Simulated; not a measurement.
**Ca_Ce in Cs2CeCl6 (P-3m1), charge 0**

Aim: the structure, spin and electronic states of Ca_Ce in Cs2CeCl6 (P-3m1) with charge 0. The model is a cell of 54 host atoms with 1 Ce taken out and 1 Ca put in.

Main program and level: unnamed code; plane-wave PAW DFT, PBEsol+U (5 eV) and PBE0; relaxation and single points of a defect supercell.

In doubt: a part-filled 4f shell, where there is one, can sit in one of many states, so energies may not be the lowest and differences between runs may mislead; derivatives with an open 4f shell can jump between states, which bears on forces and vibrations.

## Step 1: The starting structure

The cell holds 54 atoms: 12 Cs, 5 Ce, 36 Cl and 1 Ca. Its edges and angles: a = 12.867 Å, b = 12.867 Å, c = 12.031 Å, α = 90.0°, β = 90.0°, γ = 120.0°. It derives from Cs2CeCl6 (space group P-3m1). Nearest the centre at fractional (0.333, 0.667, 0.500): Ca35 at 0.00 Å, Cl14 at 2.61 Å, Cl46 at 2.61 Å, Cl16 at 2.61 Å, Cl53 at 2.61 Å, Cl11 at 2.61 Å, Cl50 at 2.61 Å, Cs28 at 4.57 Å.

As a file:

```xyz
54
Lattice="11.1430 6.4334 0.0000 -11.1430 6.4334 0.0000 0.0000 0.0000 12.0314" Properties=species:S:1:pos:R:3 pbc="T T T"
Cs   -7.4286    4.2889    1.5885
Cs    0.0000    4.2889    1.5885
Cs    7.4286    4.2889    1.5885
Cs   -3.7143    2.1445    4.4272
Cs    3.7143    2.1445    4.4272
Cs    0.0000    8.5778    4.4272
Ce    0.0000    0.0000    0.0000
Ce   -3.7143    6.4334    0.0000
Ce    3.7143    6.4334    0.0000
Cl    0.0000    2.1776    4.5753
Cl   -3.7143    8.6110    4.5753
Cl    3.7143    8.6110    4.5753
Cl   -9.2571    5.3446    4.5753
Cl   -1.8284    5.3446    4.5753
Cl    5.6002    5.3446    4.5753
Cl   -5.6002    5.3446    4.5753
Cl    1.8284    5.3446    4.5753
Cl    9.2571    5.3446    4.5753
Cl   -3.7143    4.2558    1.4404
Cl    3.7143    4.2558    1.4404
Cl    0.0000   10.6892    1.4404
Cl   -1.8859    1.0888    1.4404
Cl   -5.6002    7.5222    1.4404
Cl    1.8284    7.5222    1.4404
Cl    1.8859    1.0888    1.4404
Cl   -1.8284    7.5222    1.4404
Cl    5.6002    7.5222    1.4404
Cs   -7.4286    4.2889    7.6042
Cs    0.0000    4.2889    7.6042
Cs    7.4286    4.2889    7.6042
Cs   -3.7143    2.1445   10.4429
Cs    3.7143    2.1445   10.4429
Cs    0.0000    8.5778   10.4429
Ce    0.0000    0.0000    6.0157
Ca   -3.7143    6.4334    6.0157
Ce    3.7143    6.4334    6.0157
Cl    0.0000    2.1776   10.5910
Cl   -3.7143    8.6110   10.5910
Cl    3.7143    8.6110   10.5910
Cl   -9.2571    5.3446   10.5910
Cl   -1.8284    5.3446   10.5910
Cl    5.6002    5.3446   10.5910
Cl   -5.6002    5.3446   10.5910
Cl    1.8284    5.3446   10.5910
Cl    9.2571    5.3446   10.5910
Cl   -3.7143    4.2558    7.4561
Cl    3.7143    4.2558    7.4561
Cl    0.0000   10.6892    7.4561
Cl   -1.8859    1.0888    7.4561
Cl   -5.6002    7.5222    7.4561
Cl    1.8284    7.5222    7.4561
Cl    1.8859    1.0888    7.4561
Cl   -1.8284    7.5222    7.4561
Cl    5.6002    7.5222    7.4561
```

The host's dielectric constants go in as inputs: (3.27, 3.27, 3.08) for the electrons alone, (9.02, 9.02, 7.33) with the ions, from a response run on this crystal (DFPT, PBEsol+U) at that run's own cell.

The cell's shortest repeat is 12.0 Å.

Spin is on, and the cell's moment is fixed at 2 μB.

## Step 2: Geometry, PBEsol+U (5 eV)

Each atom starts 0.05 Å or so off its site in a random direction: a symmetric start keeps its symmetry, and would miss off-centre moves and Jahn–Teller distortions. Forces are taken at the zone centre alone. The moment is locked at 2 μB to get this spin state; other moments, where tried, are runs of their own.

A first try with fixed occupations did not converge (100 cycles in all, 72 s). This run has a Fermi–Dirac width of 0.01 eV.

Input file q0_M2.relax_smeared/input.yaml:

```yaml
crystal:
  lattice:
    - [11.14295286, 6.43338689, 0.0]
    - [-11.1429529, 6.4333868, 0.0]
    - [0.0, 0.0, 6.01569771]
  atoms:
    - { symbol: Cs, position: [0.0, 0.666667, 0.264066] }
    - { symbol: Cs, position: [0.333333, 0.333333, 0.264066] }
    - { symbol: Cs, position: [0.666667, 0.0, 0.264066] }
    - { symbol: Cs, position: [0.0, 0.333333, 0.735934] }
    - { symbol: Cs, position: [0.333333, 0.0, 0.735934] }
    - { symbol: Cs, position: [0.666667, 0.666667, 0.735934] }
    - { symbol: Ce, position: [0.0, 0.0, 0.0] }
    - { symbol: Ce, position: [0.333333, 0.666667, 0.0] }
    - { symbol: Ce, position: [0.666667, 0.333333, 0.0] }
    - { symbol: Cl, position: [0.169244, 0.169244, 0.760562] }
    - { symbol: Cl, position: [0.502577, 0.83591, 0.760562] }
    - { symbol: Cl, position: [0.83591, 0.502577, 0.760562] }
    - { symbol: Cl, position: [0.0, 0.830756, 0.760562] }
    - { symbol: Cl, position: [0.333333, 0.497423, 0.760562] }
    - { symbol: Cl, position: [0.666667, 0.16409, 0.760562] }
    - { symbol: Cl, position: [0.16409, 0.666667, 0.760562] }
    - { symbol: Cl, position: [0.497423, 0.333333, 0.760562] }
    - { symbol: Cl, position: [0.830756, 0.0, 0.760562] }
    - { symbol: Cl, position: [0.16409, 0.497423, 0.239438] }
    - { symbol: Cl, position: [0.497423, 0.16409, 0.239438] }
    - { symbol: Cl, position: [0.830756, 0.830756, 0.239438] }
    - { symbol: Cl, position: [0.0, 0.169244, 0.239438] }
    - { symbol: Cl, position: [0.333333, 0.83591, 0.239438] }
    - { symbol: Cl, position: [0.666667, 0.502577, 0.239438] }
    - { symbol: Cl, position: [0.169244, 0.0, 0.239438] }
    - { symbol: Cl, position: [0.502577, 0.666667, 0.239438] }
    - { symbol: Cl, position: [0.83591, 0.333333, 0.239438] }
  supercell: [1, 1, 2]
  defects: [{ substitution: { at: 34, symbol: Ca } }]
basis:
  ecutwfc: 420
  xc_grid: 2
hamiltonian:
  xc: pbesol
  hubbard:
    sites: [{ species: Ce, l: f, u_eff: 5.0 }]
    projectors: ortho-atomic
  pseudopotentials: { kind: paw, paw: { folder: soft_1 }, xc_functional: pbe }
kpoints:
  mp_grid: { grid: [1, 1, 1] }
magnetization:
  spin_polarized: true
  initial_magnetization: 2
  spin_locking: { lock_magnetization: hard }
scf:
  occupations: { method: fermi_dirac, width: 0.01 }
  max_iter: 100
output:
  forces: true
  charged_corrections:
    epsilon: [3.27, 3.27, 3.08]
    static_epsilon: [9.02, 9.02, 7.33]
    defect_position: [0.333333, 0.666667, 0.5]
relax:
  f_tol: 0.02
  max_steps: 60
  random_displacement: { amplitude: 0.05, seed: 8716 }
checkpoint:
  write: "../q0_M2.relax_smeared.run"
  compress: false
  write_wavefunctions: true
  write_every: 100000
```

Started as:

```
$ dft run input.yaml --threads 8 --pin off --max-ram 17899MiB --backend cpu --events-out ev --progress --plain --runs-dir out
```

Numbers of over 12 decimals in the logs are rounded to 6 here.

The program printed:

```text
[... repeated set-up lines and file paths are left out, and long positions are rounded to six places ...]
Warning: where an SCF of this run starts from atoms to list the orders of its open shells, Ce (sites 6, 7, 8, 33, 35, from 0) starts with 0.96 μB on its 4f shell, in the place of the 0.04 μB that the deck gives it: an open f shell starts with all that it can [...]
Engine: dft, aarch64-unknown-linux-gnu
Pseudopotentials: kind: paw
Pseudopotential: Cs, paw, valence charge 9, recommended cutoff 420 eV (normal), soft_1/Cs.paw
Pseudopotential: Ce, paw, valence charge 12, recommended cutoff 420 eV (normal), soft_1/Ce.paw
Pseudopotential: Cl, paw, valence charge 7, recommended cutoff 420 eV (normal), soft_1/Cl.paw
Pseudopotential: Ca, paw, valence charge 10, recommended cutoff 420 eV (normal), soft_1/Ca.paw
Functional definition: PBEsol
  exchange = pbesol_x
  correlation = pbesol_c
Crystal: 54 atoms, lattice volume = 1724.988 Å³
Basis set: ecut = 420 eV, 33845 PW (Γ), exchange–correlation on 180×180×162 points (8 copies of the dense FFT grid, shifted against one another)
Bands: 270, of which v1, the nominal top of the filled ones, is band 215 counted from 1 (214 counted from 0)
Symmetry: 1 space group operations
k-points: 1
Non-local potential: Cs, projectors of the file, l = 0: 3, l = 1: 2, l = 2: 2, l = 3: 2
Non-local potential: Ce, projectors of the file, l = 0: 3, l = 1: 2, l = 2: 2, l = 3: 3
Non-local potential: Cl, projectors of the file, l = 0: 2, l = 1: 2, l = 2: 1
Non-local potential: Ca, projectors of the file, l = 0: 3, l = 1: 2, l = 2: 2
PAW form: soft (Blöchl's): semilocal exchange-correlation on the pseudo side does not see the compensation charge
PAW frozen core: Cs, regenerated for the run's functional, and the local potential with it (the file was generated under x = pbe(κ = 0.804, μ = 0.219515), c = pbe(β = 0.066725))
PAW frozen core: Ce, regenerated for the run's functional, and the local potential with it (the file was generated under x = pbe(κ = 0.804, μ = 0.219515), c = pbe(β = 0.066725))
PAW frozen core: Cl, regenerated for the run's functional, and the local potential with it (the file was generated under x = pbe(κ = 0.804, μ = 0.219515), c = pbe(β = 0.066725))
PAW frozen core: Ca, regenerated for the run's functional, and the local potential with it (the file was generated under x = pbe(κ = 0.804, μ = 0.219515), c = pbe(β = 0.066725))
PAW one-centre angular grid: Cs, 194 points (default); XC on 64 Gauss nodes
PAW one-centre angular grid: Ce, 590 points (default); XC on 64 Gauss nodes
PAW one-centre angular grid: Cl, 110 points (default); XC on 64 Gauss nodes
PAW one-centre angular grid: Ca, 110 points (default); XC on 64 Gauss nodes
Initial density: superposition of atomic densities (chi_scale 0.1, normalization cell, long waves kept (reshape's long-wave potential 0.05 eV rms))
Starting moments: Σ|m| = 2 μB on 54 of 54 sites
Initial wavefunctions: pseudopotential atomic-orbital guess
Functional: x = pbesol(κ = 0.804, μ = 0.123457), c = pbesol(β = 0.046)
SCF iter   1: F=—  HF=-139557.764215 eV  |F-HF|=—  |Δ(HF+E_count)|=         —  Δρ=2.91e-2 (↑2.54e-2 ↓2.91e-2)  dr2=9.64e1  dr2_m=3.44e0  M=2.000 μB ∫|m|=3.905 μB  β_m=0.30  ethr=3.10e-3  ⟨swp⟩=8.5  Hψ=2338  notcnv=0  defer=16
preconditioner: auto → Resta (q_TF=auto, 2.164 Å⁻¹)  ε∞=6.3  [insulator: Δε(μ)=0.044 eV  Ē_g=7.341 eV  σ=0.010 eV  W_gap=0.80  n_scr=314 (ndim 8)  ℏωp=16.9 eV  f_vac=0.000  D(μ)=18.49/eV (n_scr^D=70)  ε∞_Penn≈6.3]
spin=Collinear: Resta preconditioning applied to the charge; magnetization (m = ρ↑ − ρ↓) channel mixes plain (no charge-response kernel on spin).
SCF iter   2: F=—  HF=-139541.170648 eV  |F-HF|=—  |Δ(HF+E_count)|=    1.66e1  Δρ=1.74e-2 (↑1.68e-2 ↓1.74e-2)  dr2=2.88e1  dr2_m=2.03e0  M=2.000 μB ∫|m|=3.359 μB  β_m=0.49  ethr=3.10e-3  ⟨swp⟩=3.0  Hψ=1194  notcnv=0  defer=38
SCF iter   3: F=—  HF=-139534.083610 eV  |F-HF|=—  |Δ(HF+E_count)|=    7.09e0  Δρ=1.26e-2 (↑6.82e-3 ↓1.26e-2)  dr2=1.12e1  dr2_m=7.58e-1  M=2.000 μB ∫|m|=2.998 μB  β_m=0.50  ethr=3.10e-3  ⟨swp⟩=2.5  Hψ=1061  notcnv=0  defer=38
SCF iter   4: F=—  HF=-139533.215236 eV  |F-HF|=—  |Δ(HF+E_count)|=   8.68e-1  Δρ=7.35e-3 (↑4.59e-3 ↓7.35e-3)  dr2=3.93e0  dr2_m=2.64e-1  M=2.000 μB ∫|m|=2.661 μB  β_m=0.57  ethr=2.60e-3  ⟨swp⟩=2.0  Hψ=1024  notcnv=0  defer=64
SCF iter   5: F=—  HF=-139533.502434 eV  |F-HF|=—  |Δ(HF+E_count)|=   2.87e-1  Δρ=9.50e-3 (↑2.73e-3 ↓9.50e-3)  dr2=5.54e0  dr2_m=3.33e-1  M=2.000 μB ∫|m|=2.523 μB  β_m=0.48  ethr=9.14e-4  ⟨swp⟩=2.0  Hψ=848  notcnv=0  defer=64
SCF iter   6: F=—  HF=-139533.288925 eV  |F-HF|=—  |Δ(HF+E_count)|=   2.14e-1  Δρ=8.92e-3 (↑1.46e-3 ↓8.92e-3)  dr2=5.20e0  dr2_m=2.98e-1  M=2.000 μB ∫|m|=2.339 μB  β_m=0.39  ethr=9.14e-4  ⟨swp⟩=2.0  Hψ=664  notcnv=0  defer=70
SCF iter   7: F=—  HF=-139533.142233 eV  |F-HF|=—  |Δ(HF+E_count)|=   1.47e-1  Δρ=2.99e-3 (↑1.22e-3 ↓2.99e-3)  dr2=5.70e-1  dr2_m=3.06e-2  M=2.000 μB ∫|m|=2.229 μB  β_m=0.49  ethr=9.14e-4  ⟨swp⟩=2.0  Hψ=578  notcnv=0  defer=70
SCF iter   8: F=—  HF=-139533.253197 eV  |F-HF|=—  |Δ(HF+E_count)|=   1.11e-1  Δρ=5.11e-3 (↑7.75e-4 ↓5.11e-3)  dr2=1.56e0  dr2_m=9.81e-2  M=2.000 μB ∫|m|=2.205 μB  β_m=0.40  ethr=1.33e-4  ⟨swp⟩=3.0  Hψ=814  notcnv=0  defer=70  recentre
SCF iter   9: F=—  HF=-139533.220099 eV  |F-HF|=—  |Δ(HF+E_count)|=   3.31e-2  Δρ=4.14e-3 (↑5.74e-4 ↓4.14e-3)  dr2=1.01e0  dr2_m=6.58e-2  M=2.000 μB ∫|m|=2.162 μB  β_m=0.36  ethr=1.33e-4  ⟨swp⟩=2.0  Hψ=584  notcnv=0  defer=70
SCF iter  10: F=—  HF=-139533.213408 eV  |F-HF|=—  |Δ(HF+E_count)|=   6.69e-3  Δρ=2.72e-3 (↑4.67e-4 ↓2.72e-3)  dr2=2.94e-1  dr2_m=2.80e-2  M=2.000 μB ∫|m|=2.132 μB  β_m=0.36  ethr=1.33e-4  ⟨swp⟩=3.5  Hψ=647  notcnv=0  defer=63
SCF iter  11: F=—  HF=-139533.226077 eV  |F-HF|=—  |Δ(HF+E_count)|=   1.27e-2  Δρ=3.42e-3 (↑3.14e-4 ↓3.42e-3)  dr2=6.79e-1  dr2_m=4.53e-2  M=2.000 μB ∫|m|=2.114 μB  β_m=0.42  ethr=6.83e-5  ⟨swp⟩=4.0  Hψ=929  notcnv=0  defer=61
SCF iter  12: F=—  HF=-139533.210777 eV  |F-HF|=—  |Δ(HF+E_count)|=   1.53e-2  Δρ=1.11e-3 (↑2.16e-4 ↓1.11e-3)  dr2=6.21e-2  dr2_m=4.75e-3  M=2.000 μB ∫|m|=2.094 μB  β_m=0.45  ethr=6.83e-5  ⟨swp⟩=2.0  Hψ=546  notcnv=0  defer=61
SCF iter  13: F=—  HF=-139533.211837 eV  |F-HF|=—  |Δ(HF+E_count)|=   1.06e-3  Δρ=8.99e-4 (↑1.42e-4 ↓8.99e-4)  dr2=4.32e-2  dr2_m=3.25e-3  M=2.000 μB ∫|m|=2.085 μB  β_m=0.45  ethr=1.44e-5  ⟨swp⟩=2.0  Hψ=587  notcnv=0  defer=61
[...]
relax step   9: F+E_penalty+E_count = -139533.79284560 eV  Δ(F+E_penalty+E_count) = -9.643e-2 eV  max|allowed force component| = 3.697e-1 eV/Å  Δτ_max = 0.1738 Å  (11 SCF iters, dr2 threshold 1.00e-4 eV, accepted)
relax step  10: F+E_penalty+E_count = -139533.87724871 eV  Δ(F+E_penalty+E_count) = -8.440e-2 eV  max|allowed force component| = 1.407e-1 eV/Å  Δτ_max = 0.2000 Å  (7 SCF iters, dr2 threshold 7.33e-5 eV, accepted)
relax step  11: F+E_penalty+E_count = -139533.89157261 eV  Δ(F+E_penalty+E_count) = -1.432e-2 eV  max|allowed force component| = 1.427e-1 eV/Å  Δτ_max = 0.1368 Å  (7 SCF iters, dr2 threshold 2.86e-6 eV, accepted)
relax step  12: F+E_penalty+E_count = -139533.90121972 eV  Δ(F+E_penalty+E_count) = -9.647e-3 eV  max|allowed force component| = 1.039e-1 eV/Å  Δτ_max = 0.2000 Å  (8 SCF iters, dr2 threshold 2.95e-6 eV, accepted)
relax step  13: F+E_penalty+E_count = -139533.91935080 eV  Δ(F+E_penalty+E_count) = -1.813e-2 eV  max|allowed force component| = 2.990e-2 eV/Å  Δτ_max = 0.0699 Å  (7 SCF iters, dr2 threshold 5.72e-6 eV, accepted)
SCF iter   1: F=—  HF=-139533.924321 eV  |F-HF|=—  |Δ(HF+E_count)|=         —  Δρ=8.16e-4 (↑4.65e-4 ↓8.16e-4)  dr2=1.99e-2  dr2_m=2.32e-3  M=2.000 μB ∫|m|=2.134 μB  β_m=0.30  ethr=5.51e-5  ⟨swp⟩=5.5  Hψ=1485  notcnv=0  defer=56
SCF iter   2: F=—  HF=-139533.921984 eV  |F-HF|=—  |Δ(HF+E_count)|=   2.34e-3  Δρ=5.82e-4 (↑3.25e-4 ↓5.82e-4)  dr2=9.84e-3  dr2_m=1.27e-3  M=2.000 μB ∫|m|=2.134 μB  β_m=0.65  ethr=4.63e-6  ⟨swp⟩=1.5  Hψ=623  notcnv=0  defer=70
SCF iter   3: F=—  HF=-139533.920869 eV  |F-HF|=—  |Δ(HF+E_count)|=   1.12e-3  Δρ=7.02e-5 (↑7.02e-5 ↓6.66e-5)  dr2=2.84e-4  dr2_m=2.58e-5  M=2.000 μB ∫|m|=2.133 μB  β_m=0.81  ethr=2.29e-6  ⟨swp⟩=3.0  Hψ=929  notcnv=0  defer=70
SCF iter   4: F=—  HF=-139533.920844 eV  |F-HF|=—  |Δ(HF+E_count)|=   2.54e-5  Δρ=2.02e-5 (↑2.01e-5 ↓2.02e-5)  dr2=5.04e-5  dr2_m=2.50e-6  M=2.000 μB ∫|m|=2.133 μB  β_m=0.90  ethr=6.60e-8  ⟨swp⟩=2.5  Hψ=916  notcnv=0  defer=70
SCF iter   5: F=—  HF=-139533.920849 eV  |F-HF|=—  |Δ(HF+E_count)|=   5.02e-6  Δρ=6.16e-6 (↑5.88e-6 ↓6.16e-6)  dr2=5.61e-6  dr2_m=5.80e-8  M=2.000 μB ∫|m|=2.133 μB  β_m=0.95  ethr=1.17e-8  ⟨swp⟩=2.5  Hψ=899  notcnv=0  defer=70
SCF iter   6: F=—  HF=-139533.920851 eV  |F-HF|=—  |Δ(HF+E_count)|=   2.07e-6  Δρ=2.10e-6 (↑2.07e-6 ↓2.10e-6)  dr2=5.96e-7  dr2_m=1.31e-8  M=2.000 μB ∫|m|=2.133 μB  β_m=0.98  ethr=1.31e-9  ⟨swp⟩=2.0  Hψ=930  notcnv=0  defer=70
SCF iter   7: F=—  HF=-139533.920851 eV  |F-HF|=—  |Δ(HF+E_count)|=   2.28e-7  Δρ=1.30e-6 (↑1.15e-6 ↓1.30e-6)  dr2=1.80e-7  dr2_m=1.87e-9  M=2.000 μB ∫|m|=2.133 μB  β_m=0.95  ethr=1.39e-10  ⟨swp⟩=2.0  Hψ=938  notcnv=0  defer=70
SCF iter   8: F=-139533.920851 eV  HF=-139533.920851 eV  |F-HF|=1.63e-9  |Δ(HF+E_count)|=   2.18e-8  Δρ=3.36e-7 (↑2.76e-7 ↓3.36e-7)  dr2=1.25e-8  dr2_m=8.83e-11  M=2.000 μB ∫|m|=2.133 μB  ethr=2.33e-11  ⟨swp⟩=4.0  Hψ=1620  notcnv=0
SCF 14 converged in 8 iterations: F = -139533.920851 eV  dr2 = 1.25e-8
relax step  14: F+E_penalty+E_count = -139533.92085101 eV  Δ(F+E_penalty+E_count) = -1.500e-3 eV  max|allowed force component| = 1.200e-2 eV/Å  Δτ_max = 0.0352 Å  (8 SCF iters, accepted)
NSCF: frozen V_eff on 1 k-points
the band table was solved once a step of the walk had ended and its energy, with any forces and stress, was formed, with the checks that follow a solve (1760 applications of the Hamiltonian). They found nothing against the state; [...]
SCF converged after 8 iterations
Stability checked in part: among states of this total moment the steps that led to this state did not find it unstable. No probe was made; neither looks for a lower state of another moment (fixed_total_moment; see scf.lower_state_search)
Magnetization: 2.0000 μB (216.0000 up, 214.0000 down)
Absolute magnetization: 2.1344 μB (∫|ρ↑−ρ↓|, with the PAW one-centre terms)
Spin contamination: 0.0039 ħ² per cell (⟨S²⟩ above its minimum at these occupations)
Per-site moments (μB) at R_I (Å): [(3.9951740462671834e-5, 1.409156), (0.000609447, 1.485468), (0.00230377, 1.484829), [... 51 left out ...]
Free energy (F): -139533.920851 eV
Harris-Foulkes:  -139533.920851 eV  (|F-HF|=1.63e-9)
Internal energy: -139533.920851 eV  (E = F + TS)
E sigma→0 (E₀):  -139533.920851 eV
Fermi energy:    2.946651 (↑ 3.428259, ↓ 2.944331) eV
--- Per-component energies (eV) ---
  E_band       = -2026.418998
  E_kinetic    = 8683.357714
  E_local      = -16650.386008  (includes V_loc(G=0)·N_el)
  E_nonlocal   = 1980.567122
  E_hartree    = 5749.109427
  E_xc         = -6839.702306
  E_vxc        = -6864.684613  (∫ρ·V_xc dr)
  E_hubbard    = 9.144166  (on-site DFT+U / exact-exchange correction)
  E_vhub       = 8.237149  (the Hubbard potential's part of the band-sum identity)
  E_paw        = -111068.626356  (= ΣΔE_a)
  E_vpaw       = -681.731554  (= ΣTr[D̂ρ^β])
  E_aug_tail   = 0.003937  (compensation charges beyond the density's cutoff)
  E_ewald      = -21403.190117
  E_core_change = 5.801570  (= ΣΔE_core)
  E_smearing   = -0.000000  (= −TS)
  E_closure    = -0.000000  (closes the sum)
  Σ components = -139533.920851   (vs F -139533.920851, Δ=0.00e0)
--- Forces (eV/Å), atoms counted from 1 ---
  atom   1  Cs     0.00268525    -0.00355118     0.00063615
  atom   2  Cs    -0.00319163     0.00651105     0.00021832
  [... 2 atoms left out ...]
  atom   5  Cs     0.00206027     0.00195953    -0.00013296
  [... 5 atoms left out ...]
  atom  11  Cl    -0.00454854    -0.00001582    -0.00315104
  [... 2 atoms left out ...]
  atom  14  Cl     0.00216812     0.00458337     0.00187804
  [... 1 atom left out ...]
  atom  16  Cl    -0.00613209     0.00390878    -0.00586895
  [... 11 atoms left out ...]
  atom  28  Cs     0.00541879    -0.00770986     0.00025530
  atom  29  Cs    -0.00029645     0.00172256    -0.00532285
  [... 5 atoms left out ...]
  atom  35  Ca     0.01199663    -0.01125251    -0.00075421
  [... 10 atoms left out ...]
  atom  46  Cl    -0.00936894     0.00389994     0.00491813
  [... 3 atoms left out ...]
  atom  50  Cl    -0.00481746     0.00213805     0.00019068
  [... 2 atoms left out ...]
  atom  53  Cl     0.00161224     0.00492761    -0.00172685
  [... 1 atom left out ...]
  max |Σ_I F_I| component: 1.95e-5 eV/Å
--- Band table (eV) ---
  k-point 0 ↑: bands = ["-35.1734", "-31.7103", "-31.6925", "-31.6884", [... 262 left out ...] "8.0850", "8.7909", "8.8959", "9.0637"]
  k-point 0 ↓: bands = ["-35.1770", "-31.7084", "-31.6925", "-31.6857", [... 262 left out ...] "8.0996", "8.8143", "8.9188", "9.0688"]
Occupation matrices written to <dir>
--- The result so far, ahead of a search for a lower minimum behind the relaxation; the run's own can be another ---
--- Relaxed structure (14 steps of the walk, 14 accepted, 0 SCFs on fresh bases) ---
  F+E_penalty+E_count = -139533.92085101 eV   max|allowed force component| = 1.200e-2 eV/Å
  atoms:
    - { symbol: Cs, position: [0.005880, 0.665582, 0.134094] }
    - { symbol: Cs, position: [0.333151, 0.324782, 0.130439] }
    [... 2 atoms left out ...]
    - { symbol: Cs, position: [0.322320, -0.005962, 0.375344] }
    [... 5 atoms left out ...]
    - { symbol: Cl, position: [0.519485, 0.824286, 0.388401] }
    [... 2 atoms left out ...]
    - { symbol: Cl, position: [0.280766, 0.464955, 0.432593] }
    [... 1 atom left out ...]
    - { symbol: Cl, position: [0.146607, 0.668623, 0.375854] }
    [... 11 atoms left out ...]
    - { symbol: Cs, position: [0.005688, 0.677534, 0.624778] }
    - { symbol: Cs, position: [0.330898, 0.318696, 0.642722] }
    [... 5 atoms left out ...]
    - { symbol: Ca, position: [0.316079, 0.683102, 0.500230] }
    [... 10 atoms left out ...]
    - { symbol: Cl, position: [0.175077, 0.480355, 0.613083] }
    [... 3 atoms left out ...]
    - { symbol: Cl, position: [0.330408, 0.852449, 0.624683] }
    [... 2 atoms left out ...]
    - { symbol: Cl, position: [0.533404, 0.716767, 0.568366] }
    [... 55 atoms left out ...]
```

Wall time 4.8 min (8 threads of Arm Neoverse V2, shared host); peak memory 3.1 GiB.

(Part 1 of 3 ends here.)

[Logs are printed without paths, hosts, clocks, repeated set-up lines and the standing remarks that a program may print on its own settings, such as how far it seeks lower states.]

[Hosts, paths, dates, database ids (printed as entryN), source tags and the programs' standing remarks are cut or masked in the printed files.]

[A defect's name tells the site on which it was built; relaxed atoms can leave that site.]

[For some hosts the program warned that the k-mesh of the response run may be too coarse for force constants and the static dielectric constant; such warnings are not shown here.]
